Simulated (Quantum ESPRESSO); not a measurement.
# MgO (Periclase): what a setting does to the phonons, part 2 of 3

Aim: how the phonons of MgO (Periclase) move with one setting, and at what cost.

Quantum ESPRESSO 7.5; DFT LDA, scalar-relativistic, plane waves, PseudoDojo norm-conserving pseudopotentials.

So far. Step 2 (A probe with smearing): A gap of 4.7 eV opens on this mesh, so the crystal is taken as an insulator; the start stands at -6.5 GPa. Step 4 (Ground state): The cell stands at -0.064 GPa, close enough for phonons. The relaxed cell has a = 4.160 Å (conventional setting).

The database entry behind the starting cell differs from later determinations by our own check (about 0.1 % long), so it need not match the best structure at ambient conditions.

### Step 5. Linear response at Γ

At q = 0 one unit cell holds all displacements; symmetry groups them into irreducible representations that are solved one by one. The response to a field gives ε∞ and the Born charges, which polar modes need.

Contents of ph.in:

```
phonons
 &inputph
    prefix='x',
    outdir='./tmp',
    fildyn='g.dyn',
    tr2_ph=1.0d-18,
    epsil=.true.,
 /
0.000000000000 0.000000000000 0.000000000000
```

Launch:

```sh
$ OMP_NUM_THREADS=1 mpirun -n 4 ph.x -nk 4 -in ph.in > ph.out
```

The log of the run:

```text
[banners, grids, parts of the stress and lines that vanish by symmetry left out]
[banner, memory and clock lines left out]
Program PHONON v.7.5

     ./tmp/x.save/

     IMPORTANT: XC functional enforced from input :
     Exchange-correlation= PW
                           (   1   4   0   0   0   0   0)
     Any further DFT definition will be discarded
     Please, verify this is what you really want

     G-vector sticks info

     Reading collected, re-writing distributed wavefunctions in ./tmp/

     Number and degeneracy of irreps per q-point
       N         xq(1)         xq(2)         xq(3)   N irreps
       1   0.000000000   0.000000000   0.000000000       2
        3   3

     Calculation of q =    0.0000000   0.0000000   0.0000000

     phonons

     bravais-lattice index     =            2
     lattice parameter (alat)  =       7.8619  a.u.
     unit-cell volume          =     121.4838 (a.u.)^3
     number of atoms/cell      =            2
     number of atomic types    =            2
     kinetic-energy cut-off    =      84.0000  Ry
     charge density cut-off    =     336.0000  Ry
     convergence threshold     =      1.0E-18
     beta                      =       0.7000
     number of iterations used =            4
     Exchange-correlation= PW
                           (   1   4   0   0   0   0   0)

     celldm(1)=    7.86188  celldm(2)=    0.00000  celldm(3)=    0.00000
     celldm(4)=    0.00000  celldm(5)=    0.00000  celldm(6)=    0.00000

     crystal axes: (cart. coord. in units of alat)
               a(1) = ( -0.5000  0.0000  0.5000 )
               a(2) = (  0.0000  0.5000  0.5000 )
               a(3) = ( -0.5000  0.5000  0.0000 )

     reciprocal axes: (cart. coord. in units 2 pi/alat)
               b(1) = ( -1.0000 -1.0000  1.0000 )
               b(2) = (  1.0000  1.0000  1.0000 )
               b(3) = ( -1.0000  1.0000 -1.0000 )

     Atoms inside the unit cell:

     Cartesian axes

     site n.  atom      mass           positions (alat units)
        1  Mg     24.3050   tau(    1) = (    0.00000    0.00000    0.00000  )
        2  O      15.9990   tau(    2) = (   -0.50000    0.50000    0.50000  )

     Computing dynamical matrix for
                    q = (   0.0000000   0.0000000   0.0000000 )

     49 Sym.Ops. (with q -> -q+G )

     G cutoff =  526.0558  (  12627 G-vectors)     FFT grid: ( 36, 36, 36)
     number of k points=    72
                       cart. coord. in units 2pi/alat
        k(    1) = (   0.0000000   0.0000000   0.0000000), wk =   0.0011574
        k(    2) = (  -0.0833333   0.0833333  -0.0833333), wk =   0.0092593
        k(    3) = (  -0.1666667   0.1666667  -0.1666667), wk =   0.0092593
        [... further k-points left out ...]

     PseudoPot. # 1 for Mg read from file:
     ./pseudo/Mg.upf
     Pseudo is Norm-conserving, Zval = 10.0
     Using radial grid of 1510 points,  4 beta functions with:
                l(1) =   0
                l(2) =   0
                l(3) =   1
                l(4) =   1

     PseudoPot. # 2 for O  read from file:
     ./pseudo/O.upf
     Pseudo is Norm-conserving + core correction, Zval =  6.0
     Using radial grid of  926 points,  5 beta functions with:
                l(1) =   0
                l(2) =   0
                l(3) =   1
                l(4) =   1
                l(5) =   2

     Mode symmetry, O_h (m-3m)  point group:

     Electric field:
     Dielectric constant
     Born effective charges as d Force / d E

     Atomic displacements:
     There are    2 irreducible representations

     Representation     1      3 modes -  To be done

     Representation     2      3 modes -  To be done

     Alpha used in Ewald sum =   2.8000

     Electric Fields Calculation

      iter #   1   av.it.:   5.9
      thresh= 1.000E-02 alpha_mix =  0.700 |ddv_scf|^2 =  8.633E-09

      iter #   2   av.it.:  11.5
      thresh= 9.292E-06 alpha_mix =  0.700 |ddv_scf|^2 =  9.351E-11

      iter #   3   av.it.:  11.6
      thresh= 9.670E-07 alpha_mix =  0.700 |ddv_scf|^2 =  6.545E-12

      iter #   4   av.it.:  11.7
      thresh= 2.558E-07 alpha_mix =  0.700 |ddv_scf|^2 =  8.789E-14

      iter #   5   av.it.:  11.5
      thresh= 2.965E-08 alpha_mix =  0.700 |ddv_scf|^2 =  3.267E-16

      iter #   6   av.it.:  11.7
      thresh= 1.808E-09 alpha_mix =  0.700 |ddv_scf|^2 =  1.196E-18

      iter #   7   av.it.:  12.1
      thresh= 1.094E-10 alpha_mix =  0.700 |ddv_scf|^2 =  2.243E-20

     End of electric fields calculation

          Dielectric constant in cartesian axis

          (       3.171331095      -0.000000000      -0.000000000 )
          (      -0.000000000       3.171331095       0.000000000 )
          (      -0.000000000       0.000000000       3.171331095 )

          Effective charges (d Force / dE) in cartesian axis without acoustic sum rule applied (asr)

           atom    1  Mg    Mean Z*:        1.97186
      Ex  (        1.97186       -0.00000       -0.00000 )
      Ey  (       -0.00000        1.97186        0.00000 )
      Ez  (       -0.00000        0.00000        1.97186 )
           atom    2  O     Mean Z*:       -1.97159
      Ex  (       -1.97159        0.00000        0.00000 )
      Ey  (        0.00000       -1.97159       -0.00000 )
      Ez  (        0.00000       -0.00000       -1.97159 )

          Effective charges Sum: Mean:        0.00027
              0.00027        0.00000       -0.00000
              0.00000        0.00027        0.00000
             -0.00000        0.00000        0.00027

          Effective charges (d Force / dE) in cartesian axis with asr applied:
           atom    1  Mg    Mean Z*:        1.97173
      E*x (        1.97173       -0.00000       -0.00000 )
      E*y (       -0.00000        1.97173        0.00000 )
      E*z (       -0.00000        0.00000        1.97173 )
           atom    2  O     Mean Z*:       -1.97173
      E*x (       -1.97173        0.00000        0.00000 )
      E*y (        0.00000       -1.97173       -0.00000 )
      E*z (        0.00000       -0.00000       -1.97173 )

     Representation #   1 modes #   1   2   3

     Self-consistent Calculation

      iter #   1   av.it.:   7.0
      thresh= 1.000E-02 alpha_mix =  0.700 |ddv_scf|^2 =  1.123E-06

      iter #   2   av.it.:  11.8
      thresh= 1.060E-04 alpha_mix =  0.700 |ddv_scf|^2 =  5.876E-09

      iter #   3   av.it.:  11.9
      thresh= 7.665E-06 alpha_mix =  0.700 |ddv_scf|^2 =  1.341E-10

      iter #   4   av.it.:  11.8
      thresh= 1.158E-06 alpha_mix =  0.700 |ddv_scf|^2 =  1.064E-12

      iter #   5   av.it.:  12.0
      thresh= 1.032E-07 alpha_mix =  0.700 |ddv_scf|^2 =  8.516E-16

      iter #   6   av.it.:  12.2
      thresh= 2.918E-09 alpha_mix =  0.700 |ddv_scf|^2 =  2.095E-17

      iter #   7   av.it.:  12.4
      thresh= 4.577E-10 alpha_mix =  0.700 |ddv_scf|^2 =  9.018E-20

     End of self-consistent calculation

     Convergence has been achieved

     Representation #   2 modes #   4   5   6

     Self-consistent Calculation

      iter #   1   av.it.:   7.9
      thresh= 1.000E-02 alpha_mix =  0.700 |ddv_scf|^2 =  4.370E-06

      iter #   2   av.it.:  11.8
      thresh= 2.090E-04 alpha_mix =  0.700 |ddv_scf|^2 =  1.826E-08

      iter #   3   av.it.:  12.4
      thresh= 1.351E-05 alpha_mix =  0.700 |ddv_scf|^2 =  8.715E-11

      iter #   4   av.it.:  12.2
      thresh= 9.335E-07 alpha_mix =  0.700 |ddv_scf|^2 =  5.192E-12

      iter #   5   av.it.:  12.2
      thresh= 2.279E-07 alpha_mix =  0.700 |ddv_scf|^2 =  2.986E-14

      iter #   6   av.it.:  12.1
      thresh= 1.728E-08 alpha_mix =  0.700 |ddv_scf|^2 =  4.350E-17

      iter #   7   av.it.:  11.8
      thresh= 6.596E-10 alpha_mix =  0.700 |ddv_scf|^2 =  3.112E-18

      iter #   8   av.it.:  12.4
      thresh= 1.764E-10 alpha_mix =  0.700 |ddv_scf|^2 =  5.478E-21

     End of self-consistent calculation

     Convergence has been achieved

     Number of q in the star =    1
     List of q in the star:
          1   0.000000000   0.000000000   0.000000000

          Dielectric constant in cartesian axis

          (       3.171331095      -0.000000000      -0.000000000 )
          (      -0.000000000       3.171331095       0.000000000 )
          (      -0.000000000       0.000000000       3.171331095 )

          Effective charges (d Force / dE) in cartesian axis without acoustic sum rule applied (asr)

           atom    1  Mg    Mean Z*:        1.97186
      Ex  (        1.97186       -0.00000       -0.00000 )
      Ey  (       -0.00000        1.97186        0.00000 )
      Ez  (       -0.00000        0.00000        1.97186 )
           atom    2  O     Mean Z*:       -1.97159
      Ex  (       -1.97159        0.00000        0.00000 )
      Ey  (        0.00000       -1.97159       -0.00000 )
      Ez  (        0.00000       -0.00000       -1.97159 )

          Effective charges Sum: Mean:        0.00027
              0.00027        0.00000       -0.00000
              0.00000        0.00027        0.00000
             -0.00000        0.00000        0.00027

          Effective charges (d Force / dE) in cartesian axis with asr applied:
           atom    1  Mg    Mean Z*:        1.97173
      E*x (        1.97173       -0.00000       -0.00000 )
      E*y (       -0.00000        1.97173        0.00000 )
      E*z (       -0.00000        0.00000        1.97173 )
           atom    2  O     Mean Z*:       -1.97173
      E*x (       -1.97173        0.00000        0.00000 )
      E*y (        0.00000       -1.97173       -0.00000 )
      E*z (        0.00000       -0.00000       -1.97173 )

     Diagonalizing the dynamical matrix

     q = (    0.000000000   0.000000000   0.000000000 )

 **************************************************************************
     freq (    1) =       0.084185 [THz] =       2.808104 [cm-1]
     freq (    2) =       0.084185 [THz] =       2.808104 [cm-1]
     freq (    3) =       0.084185 [THz] =       2.808104 [cm-1]
     freq (    4) =      12.266595 [THz] =     409.169564 [cm-1]
     freq (    5) =      12.266595 [THz] =     409.169564 [cm-1]
     freq (    6) =      12.266595 [THz] =     409.169564 [cm-1]
 **************************************************************************

     Mode symmetry, O_h (m-3m)  point group:

     freq (   1-   3) =          2.8  [cm-1]   --> T_1u G_15  G_4- I
     freq (   4-   6) =        409.2  [cm-1]   --> T_1u G_15  G_4- I
```

The job ended after 2.1 min (4 MPI ranks of Arm Neoverse V1, shared host).

Numbers from this step:

| Quantity | Value |
| --- | --- |
| miss of the charge sum rule | 2.70e-4 e |
| largest acoustic frequency at the zone centre before the sum rule | 2.81 cm⁻¹ |
| highest optical zone-centre mode (no LO-TO term) | 409.2 cm⁻¹ |
| lowest optical zone-centre mode | 409.2 cm⁻¹ |
| mean high-frequency dielectric constant | 3.171 |
| largest Born charge in size (third of the trace) | 1.972 e |

Born charge (rows field, columns displacement), before the sum rule (e), principal values of the symmetric part by kind of site:

| atom | atoms with these values | low | middle | high | mean |
| --- | --- | --- | --- | --- | --- |
| Mg1 | 1 | 1.97 | 1.97 | 1.97 | 1.97 |
| O2 | 1 | -1.97 | -1.97 | -1.97 | -1.97 |

In full for O2:

```
-1.97  0.00  0.00
 0.00 -1.97  0.00
 0.00  0.00 -1.97
```

High-frequency dielectric tensor:

```
3.17 0.00 0.00
0.00 3.17 0.00
0.00 0.00 3.17
```

The acoustic modes at Γ come out as far as 2.8 cm⁻¹ from zero, where they should vanish, a small numerical error; the Born charges miss their sum rule by 2.7e-4 e, which is good.

### Step 6. Modes with the sum rule

A rigid shift of the crystal must cost nothing, but grids and finite bases break this; the acoustic sum rule is imposed before the matrix is diagonalised again. With Born charges the intensities follow, and the static dielectric tensor.

Contents of dynmat.in:

```
 &input
    fildyn='g.dyn',
    asr='simple',
    fileig='dynmat.eig',
    lperm=.true.,
 /
```

Launch:

```sh
$ dynmat.x -in dynmat.in > dynmat.out
```

The log of the run:

```text
[banner, memory and clock lines left out]
Program DYNMAT v.7.5

     Reading Dynamical Matrix from file g.dyn
     ...Force constants read
     ...epsilon and Z* read
     A direction for q was not specified:TO-LO splitting will be absent

     Polarizability (A^3 units)
     multiply by 0.580121 for Clausius-Mossotti correction
         3.110556   -0.000000   -0.000000
        -0.000000    3.110556    0.000000
        -0.000000    0.000000    3.110556

     IR activities are in (D/A)^2/amu units

# mode   [cm-1]    [THz]      IR
    1     -0.00   -0.0000    0.0000
    2     -0.00   -0.0000    0.0000
    3     -0.00   -0.0000    0.0000
    4    409.16   12.2664    9.2965
    5    409.16   12.2664    9.2965
    6    409.16   12.2664    9.2965

Electronic dielectric permittivity tensor (relative, adimensional)
         3.171331   -0.000000   -0.000000
        -0.000000    3.171331    0.000000
        -0.000000    0.000000    3.171331

 ... with zone-center polar mode contributions
         9.750351    0.000000    0.000000
         0.000000    9.750351    0.000000
         0.000000    0.000000    9.750351
```

It took 0.47 s on 1 thread.

This step gave:

```yaml
mean_static_dielectric_constant: 9.750
```

Unit eigenvectors of the mass-weighted matrix after the sum rule; no LO-TO term. The modes at Γ (shares of kinetic energy by element, %):

| mode | frequency (cm⁻¹) | symmetry | Mg % | O % |
| --- | --- | --- | --- | --- |
| 1 | 0.0 | acoustic | 60 | 40 |
| 2 | 0.0 | acoustic | 60 | 40 |
| 3 | 0.0 | acoustic | 60 | 40 |
| 4 | 409.2 | T1u | 40 | 60 |
| 5 | 409.2 | T1u | 40 | 60 |
| 6 | 409.2 | T1u | 40 | 60 |

Displacements in mode 5 (409.2 cm⁻¹), the largest set to 1:
```
Mg1  0.00  0.00 -0.66
O2   0.00  0.00  1.00
```

Degenerate modes summed, no LO-TO term. Infrared lines, with heights relative to the strongest:

| position (cm⁻¹) | lines merged | label | IR intensity, relative |
| --- | --- | --- | --- |
| 409 | 3 | T1u | 100 |

Static dielectric tensor (ions relaxed, fixed cell):

```
9.75 0.00 0.00
0.00 9.75 0.00
0.00 0.00 9.75
```

The rule moves no optical mode by more than 0.1 cm⁻¹.

### Step 7. The LO-TO splitting (1 0 0)

A longitudinal polar mode sets up a macroscopic field that stiffens it; the term hangs on the direction from which q goes to zero.

Contents of dynmat.in:

```
 &input
    fildyn='g.dyn',
    asr='simple',
    fileig='dynmat.eig',
    q(1)=1.0,
    q(2)=0.0,
    q(3)=0.0,
 /
```

Launch:

```sh
$ dynmat.x -in dynmat.in > dynmat.out
```

The log of the run:

```text
[banner, memory and clock lines left out]
Program DYNMAT v.7.5

     Reading Dynamical Matrix from file g.dyn
     ...Force constants read
     ...epsilon and Z* read

     Polarizability (A^3 units)
     multiply by 0.580121 for Clausius-Mossotti correction
         3.110556   -0.000000   -0.000000
        -0.000000    3.110556    0.000000
        -0.000000    0.000000    3.110556

     IR activities are in (D/A)^2/amu units

# mode   [cm-1]    [THz]      IR
    1     -0.00   -0.0000    0.0000
    2     -0.00   -0.0000    0.0000
    3     -0.00   -0.0000    0.0000
    4    409.16   12.2664    9.2965
    5    409.16   12.2664    9.2965
    6    717.44   21.5083    9.2965
```

Wall time 0.47 s (1 thread).

Numbers from this step:

* highest mode moved by the LO-TO term: 717.4 cm⁻¹

Zone-centre frequencies as printed; negative means imaginary. Modes:

| mode | frequency (cm⁻¹) |
| --- | --- |
| 1 | 0 |
| 2 | 0 |
| 3 | 0 |
| 4 | 409.2 |
| 5 | 409.2 |
| 6 | 717.4 |

The field moves one mode, from 409 to 717 cm⁻¹; the others stay.

### Step 8. Ground state, cutoff 29 Ry

Energy, stress and frequencies converge at unlike rates, so the cutoff is scanned on the frequencies themselves.

Contents of scf.in:

```
 &control
    calculation='scf',
    prefix='x',
    outdir='./tmp',
    pseudo_dir='./pseudo',
    tprnfor=.true.,
    tstress=.true.,
 /
 &system
    ibrav=2,
    celldm(1)=7.86187509,
    nat=2,
    ntyp=2,
    ecutwfc=29.0,
    occupations='fixed',
    nbnd=10,
 /
 &electrons
    conv_thr=1.0d-12,
    mixing_beta=0.7,
    electron_maxstep=100,
 /
ATOMIC_SPECIES
 Mg     24.3050  Mg.upf
 O      15.9990  O.upf
ATOMIC_POSITIONS crystal
 Mg     0.000000000   0.000000000   0.000000000
 O      0.500000000   0.500000000   0.500000000
K_POINTS automatic
 12 12 12 0 0 0
```

Launch:

```sh
$ OMP_NUM_THREADS=1 mpirun -n 4 pw.x -nk 4 -in scf.in > scf.out
```

The log of the run:

```text
[banners, grids, parts of the stress and lines that vanish by symmetry left out]
[banner, memory and clock lines left out]
Program PWSCF v.7.5

[...]
kinetic-energy cutoff     =      29.0000  Ry
     charge density cutoff     =     116.0000  Ry
     scf convergence threshold =      1.0E-12
[...]
Exchange-correlation= SLA  PW   NOGX NOGC
                           (   1   4   0   0   0   0   0)
[...]
48 Sym. Ops., with inversion, found
[...]
number of k points=    72
[...]
End of self-consistent calculation
[...]
highest occupied, lowest unoccupied level (ev):     8.8487   12.4654
!    total energy              =    -146.77232311 Ry
[...]
convergence has been achieved in  10 iterations
[...]
atom    1 type  1   force =    -0.00000000   -0.00000000   -0.00000000
     atom    2 type  2   force =     0.00000000    0.00000000   -0.00000000
     Total force =     0.000000     Total SCF correction =     0.000000
[...]
total   stress  (Ry/bohr**3)                   (kbar)     P=   -12703.88
[...]
XML data file, charge density, pseudopotentials, collected wavefunctions
```

Run time: 1.3 s. Hardware: 4 MPI ranks.

### Step 9. Zone-centre response, cutoff 29 Ry

It starts from a fresh copy of the ground state of step 8.

Edit ph.in of step 5 so:

```diff
@@ -4,3 +4,3 @@
     outdir='./tmp',
-    fildyn='g.dyn',
+    fildyn='s.dyn',
     tr2_ph=1.0d-18,
```

Launch:

```sh
$ OMP_NUM_THREADS=1 mpirun -n 4 ph.x -nk 4 -in ph.in > ph.out
```

The log of the run:

```text
[banners, grids, parts of the stress and lines that vanish by symmetry left out]
[banner, memory and clock lines left out]
Program PHONON v.7.5

[...]
Exchange-correlation= PW
                           (   1   4   0   0   0   0   0)
[...]
kinetic-energy cut-off    =      29.0000  Ry
     charge density cut-off    =     116.0000  Ry
     convergence threshold     =      1.0E-18
[...]
Exchange-correlation= PW
                           (   1   4   0   0   0   0   0)
[...]
q = (   0.0000000   0.0000000   0.0000000 )
     49 Sym.Ops. (with q -> -q+G )
     G cutoff =  181.6145  (   2637 G-vectors)     FFT grid: ( 20, 20, 20)
     number of k points=    72
[...]
Mode symmetry, O_h (m-3m)  point group:
[...]
Dielectric constant
[...]
End of electric fields calculation
          Dielectric constant in cartesian axis
          (       3.559086247       0.000000000       0.000000000 )
[...]
Ey  (        0.00000        2.62744        0.00000 )
      Ez  (       -0.00000        0.00000        2.62744 )
           atom    2  O     Mean Z*:       -1.84556
      Ex  (       -1.84556        0.00000       -0.00000 )
      Ey  (        0.00000       -1.84556       -0.00000 )
      Ez  (       -0.00000        0.00000       -1.84556 )
          Effective charges Sum: Mean:        0.78188
[...]
Effective charges (d Force / dE) in cartesian axis with asr applied:
           atom    1  Mg    Mean Z*:        2.23650
[...]
atom    2  O     Mean Z*:       -2.23650
[...]
q = (    0.000000000   0.000000000   0.000000000 )
[...]
freq (    1) =       1.231400 [THz] =      41.075099 [cm-1]
     freq (    2) =       1.231400 [THz] =      41.075099 [cm-1]
     freq (    3) =       1.231400 [THz] =      41.075099 [cm-1]
     freq (    4) =      20.741247 [THz] =     691.853513 [cm-1]
     freq (    5) =      20.741247 [THz] =     691.853513 [cm-1]
     freq (    6) =      20.741247 [THz] =     691.853513 [cm-1]
[...]
Mode symmetry, O_h (m-3m)  point group:
     freq (   1-   3) =         41.1  [cm-1]   --> T_1u G_15  G_4- I
     freq (   4-   6) =        691.9  [cm-1]   --> T_1u G_15  G_4- I
```

The job ended after 12 s (4 MPI ranks).

### Step 10. Ground state, cutoff 42 Ry

Edit scf.in of step 8 so:

```diff
@@ -13,3 +13,3 @@
     ntyp=2,
-    ecutwfc=29.0,
+    ecutwfc=42.0,
     occupations='fixed',
```

Launch:

```sh
$ OMP_NUM_THREADS=1 mpirun -n 4 pw.x -nk 4 -in scf.in > scf.out
```

The log of the run:

```text
[banners, grids, parts of the stress and lines that vanish by symmetry left out]
[banner, memory and clock lines left out]
Program PWSCF v.7.5

[...]
kinetic-energy cutoff     =      42.0000  Ry
     charge density cutoff     =     168.0000  Ry
     scf convergence threshold =      1.0E-12
[...]
Exchange-correlation= SLA  PW   NOGX NOGC
                           (   1   4   0   0   0   0   0)
[...]
48 Sym. Ops., with inversion, found
[...]
number of k points=    72
[...]
End of self-consistent calculation
[...]
highest occupied, lowest unoccupied level (ev):     8.4422   12.9870
!    total energy              =    -150.79336422 Ry
[...]
convergence has been achieved in  10 iterations
[...]
atom    1 type  1   force =     0.00000000    0.00000000   -0.00000000
     atom    2 type  2   force =     0.00000000    0.00000000    0.00000000
     Total force =     0.000000     Total SCF correction =     0.000000
[...]
total   stress  (Ry/bohr**3)                   (kbar)     P=    -4860.89
[...]
XML data file, charge density, pseudopotentials, collected wavefunctions
```

Elapsed: 2.4 s, on 4 MPI ranks; 9.1 s of CPU time.

[end of part 2 of 3]

[Host names and launcher messages were left out of these logs when they were recorded.]

[Logs are printed without paths, hosts, clocks, repeated set-up lines and the standing remarks that a program may print on its own settings, such as how far it seeks lower states.]

[Hosts, paths, dates, database ids (printed as entryN), source tags and the programs' standing remarks are cut or masked in the printed files.]
